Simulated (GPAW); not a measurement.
# O K-edge XANES of H4CN2O (P-42_1m), part 3 of 3

What does one-electron theory with a core hole give for the O K edge of H4CN2O (P-42_1m)?

GPAW 26.7.0; X-ray absorption from dipole matrix elements to empty bands, plane-wave PAW LDA.

So far. Step 4 (Spectrum with FCH, O atom 1): The hole costs E(hole) − E(ground) = 533.44 eV, and the lowest empty level of the hole cell on the spectrum's mesh lies at 3.46 eV, which puts the zero at 536.90 eV. One term is added: -8.83 eV, since the hole is spin-paired here and a spin-polarised one costs that much less in the free atom (computed apart). The photon energy is then 528.07 eV.

## Step 6: Spectrum with FCH, O atom 1

This attempt departs from the first core-hole run: smearing (eV) to 1.5.

File xas.py:

```python
import numpy as np
from ase import Atoms
from ase.parallel import parprint, paropen
from gpaw import GPAW, PW, FermiDirac, Mixer, MixerDif, setup_paths
from gpaw.test import gen
setup_paths.insert(0, '.')
gen('O', name='fch1s', xcname='LDA', corehole=(1, 0, 1), write_xml=True)
from gpaw.mpi import world
world.barrier()

atoms = Atoms('O2N4C2H8',
    cell=[[0, 0, 4.686],
     [5.578, 0, 0],
     [0, 5.578, 0]],
    scaled_positions=[[0.40366, 0.5, 0],
     [0.59634, 0, 0.5],
     [0.8216, 0.35501, 0.14499],
     [0.1784, 0.85501, 0.35501],
     [0.8216, 0.64499, 0.85501],
     [0.1784, 0.14499, 0.64499],
     [0.67203, 0.5, 0],
     [0.32797, 0, 0.5],
     [0.0348, 0.3569, 0.1431],
     [0.9652, 0.8569, 0.3569],
     [0.0348, 0.6431, 0.8569],
     [0.9652, 0.1431, 0.6431],
     [0.7159, 0.2443, 0.2557],
     [0.2841, 0.7443, 0.2443],
     [0.7159, 0.7557, 0.7443],
     [0.2841, 0.2557, 0.7557]],
    pbc=True)
atoms.calc = calc = GPAW(legacy_gpaw=True, mode=PW(500, force_complex_dtype=True), xc='LDA', setups={0: 'fch1s'},
    kpts={'size': (4, 3, 3), 'gamma': True}, occupations=FermiDirac(1.5),
    charge=0, mixer=Mixer(0.1, 5, 50), maxiter=150,
    convergence={'density': 0.0001, 'eigenstates': 1e-6}, txt='scf.txt')
energy = atoms.get_potential_energy() + calc.get_reference_energy()
ef = calc.get_fermi_level()
out = dict(energy=energy, fermi=ef, forces=atoms.get_forces().tolist())
parprint(f'all-electron energy {energy:.4f} eV, Fermi level {ef:.4f} eV')
ev = np.array([[calc.get_eigenvalues(k, s) for k in range(len(calc.get_ibz_k_points()))] for s in range(calc.get_number_of_spins())])
out['homo'], out['lumo'], out['counts'] = ev[ev < ef].max(), ev[ev > ef].min(), sorted(set((ev < ef).sum((0, 2)).tolist()))
out['filled'] = (ev[:, 0] < ef).sum(1).tolist()

from ase.units import Ha
from gpaw.xas import dipole_matrix_elements
nb = int(calc.get_number_of_electrons() / 2) + 90
top, nb = nb, nb + 8 + nb // 12
nscf = calc.fixed_density(kpts={'size': (3, 3, 3), 'gamma': True}, nbands=nb,
    convergence={'bands': top, 'eigenstates': 5e-3}, maxiter=60, txt='nscf.txt')
cell = atoms.cell.array
ops = [cell.T @ U.T @ np.linalg.inv(cell.T) for U in nscf.wfs.kd.symmetry.op_scc]
filled = [24]  # bands filled in the ground state, by spin
E = np.arange(-6, 34, 0.1)
fwhm = np.interp(E, [4, 25], [0.9, 3.5])
Y, X, zero, highest = 0, 0, 1e9, 1e9
for spin in range(nscf.get_number_of_spins()):
    wfs = nscf.wfs
    mine = wfs.bd.get_slice()  # this rank's bands
    A = dipole_matrix_elements(wfs.setups[0])
    eps = np.zeros((wfs.kd.nibzkpts, nb))
    d = np.zeros((3, A.shape[1], wfs.kd.nibzkpts, nb), complex)
    for kpt in wfs.kpt_u:
        if kpt.s == spin and 0 in kpt.P_ani:
            eps[kpt.k, mine] = kpt.eps_n * Ha
            d[:, :, kpt.k, mine] = (kpt.weight * wfs.nspins / 2) ** 0.5 * np.inner(A, kpt.P_ani[0])
    world.sum(eps)
    world.sum(d)
    T = np.einsum('amkn,bmkn->abkn', d, d.conj()).real
    T = sum(np.einsum('ai,ijkn,bj->abkn', R, T, R) for R in ops) / len(ops)
    empty = np.ones_like(eps, bool) & (np.arange(nb) >= filled[spin])
    zero, highest = min(zero, eps[empty].min()), min(highest, eps[:, top - 1].min())
    lines = [(eps, T, empty)] if spin == 0 else lines + [(eps, T, empty)]
for eps, T, empty in lines:
    f = np.einsum('aakn->akn', T).reshape(3, -1)
    x = eps.ravel() - zero
    w = np.interp(x, E, fwhm) / 2.35482
    g = np.exp(-0.5 * ((E[:, None] - x) / w) ** 2) / (w * (2 * np.pi) ** 0.5)
    Y = Y + (f * empty.ravel()) @ g.T
    X = X + (f * ~empty.ravel()) @ g.T
out.update(E=E.round(2).tolist(), xas=Y.tolist(), xes=X.tolist(), zero=zero, valid=highest - zero, nk=len(eps), nb=nb)
for i in range(0, len(E), 10):
    parprint(f'{E[i]:7.2f}', *(f'{v:10.3e}' for v in Y[:, i]))
import json
with paropen('out.json', 'w') as f:
    json.dump(out, f)
```

Started as:

```console
$ OMP_NUM_THREADS=1 mpirun -n 4 gpaw python xas.py
```

Numbers of over 12 decimals in the logs are rounded to 6 here.

The program printed:

```text
Input parameters:
  convergence: {density: 0.0001,
                eigenstates: 1e-06}
  kpts: {gamma: True,
         size: (4, 3, 3)}
  maxiter: 150
  mixer: {backend: pulay,
          beta: 0.1,
          method: separate,
          nmaxold: 5,
          weight: 50}
  mode: {ecut: 500.0,
         force_complex_dtype: True,
         name: pw}
  occupations: {fixmagmom: False,
                name: fermi-dirac,
[...]
*p    :    -0.067100
*d    :     0.000000
--------------------------------

Diagonalizing with gridspacing h=0.050

state   all-electron     PAW
-------------------------------
2s:      -1.594915    -1.596334
2p:      -1.067100    -1.073375
*d:                   -0.060686
*f:                   -0.013559
-------------------------------
all-electron energy -11640.8961 eV, Fermi level 1.8348 eV
[...]
32.00  4.687e-05  4.686e-05  3.191e-05
  33.00  4.269e-05  4.267e-05  3.010e-05
[key lines of the parts left out:]
Converged after 69 iterations.
Dipole moment: (0.000000, -0.000000, -0.109814) |e|*Ang
Free energy:   -122.500439
Fermi level: 1.83477
```

Wall time 54 s (4 MPI ranks of Intel Xeon Platinum 8488C (Sapphire Rapids), shared host); peak memory 0.28 GiB; 3.6 min of CPU time.

The run finished. A setting was moved off its sound value on purpose, so it serves as a test and not as the result.

The fault put into the input: the smearing is far too wide.

This run also has another mesh (3×3×3 against 5×4×4), so the 11 % r.m.s. difference can't be laid on the changed setting alone. Another feature, at 5.7 eV (1.91), becomes the highest below 16 eV; the one at 4.4 eV (2.02) is now at 4.0 eV (1.57).

| E (eV) | first run | this run |
| --- | --- | --- |
| -2.0 | 0.00 | 0.00 |
| -0.5 | 0.30 | 0.29 |
| 1.0 | 0.35 | 0.49 |
| 2.5 | 0.55 | 0.78 |
| 4.0 | 1.88 | 1.57 |
| 5.5 | 1.88 | 1.90 |
| 7.0 | 1.66 | 1.66 |
| 8.5 | 1.44 | 1.32 |
| 10.0 | 1.05 | 1.02 |
| 11.5 | 0.74 | 0.82 |
| 13.0 | 0.75 | 0.76 |
| 14.5 | 0.73 | 0.75 |
| 16.0 | 0.62 | 0.61 |
| 17.5 | 0.54 | 0.55 |
| 19.0 | 0.51 | 0.52 |
| 20.5 | 0.59 | 0.61 |
| 22.0 | 0.73 | 0.74 |
| 23.5 | 0.81 | 0.81 |
| 25.0 | 0.84 | 0.85 |
| 26.5 | 0.88 | 0.88 |
| 28.0 | 0.82 | 0.80 |
| 29.5 | 0.70 | 0.72 |
| 31.0 | 0.63 | 0.64 |

## Step 7: Summary of results

| Property | Result |
| --- | --- |
| absorber and edge | O K, atom 1 of the ground-state input (counted from 1) |
| surroundings | 1 C at 1.26 Å (terminal, site symmetry 2mm) |
| highest intensity below 16 eV | 4.4 eV above the zero, height 2.02 |
| photon energy of the zero, with the added terms | 528.1 eV (raw 536.9 eV; LDA puts this hole about 4 eV below PBE, itself good to a few eV) |

The O K edge of atom 1, with 1 C at 1.26 Å (terminal, site symmetry 2mm), has its highest intensity of the first 16 eV at 4.4 eV above the zero, near 532 eV in photon energy (LDA puts this hole about 4 eV below PBE, itself good to a few eV), 2.0 times the mean level of the first 20 eV (Gaussian full width 0.9 eV up to 4 eV, rising linearly to 3.5 eV at 25 eV). The neutral-cell energy with a spin-polarised hole lies +0.6 eV from the charged-cell zero, a gap made of the charged-cell error and of where the added electron settles. At the O K edge of atom 1 polarisation matters most near 6.2 eV, where the curves differ by 3.6 on this scale. The holes are only 4.7 Å apart, so the shape is probably not converged with cell size; no larger cell was run here. The mesh is coarse (0.28 Å⁻¹ between points), so small maxima may be mesh ripples. The structure is a published determination, not relaxed.

[Banner, clock and machine lines of the logs are left out without a mark of their own.]

[Logs are printed without paths, hosts, clocks, repeated set-up lines and the standing remarks that a program may print on its own settings, such as how far it seeks lower states.]

[Hosts, paths, dates, database ids (printed as entryN), source tags and the programs' standing remarks are cut or masked in the printed files.]

[Lists of maxima count a maximum above −3 eV only where it reaches 4 % of the highest in the window and stands out from its surroundings by 2 % of it (1.5 % where it reaches 55 %); shoulders and weaker maxima are passed over, and of the rest the first, up to two pre-edge ones and the few strongest are named.]
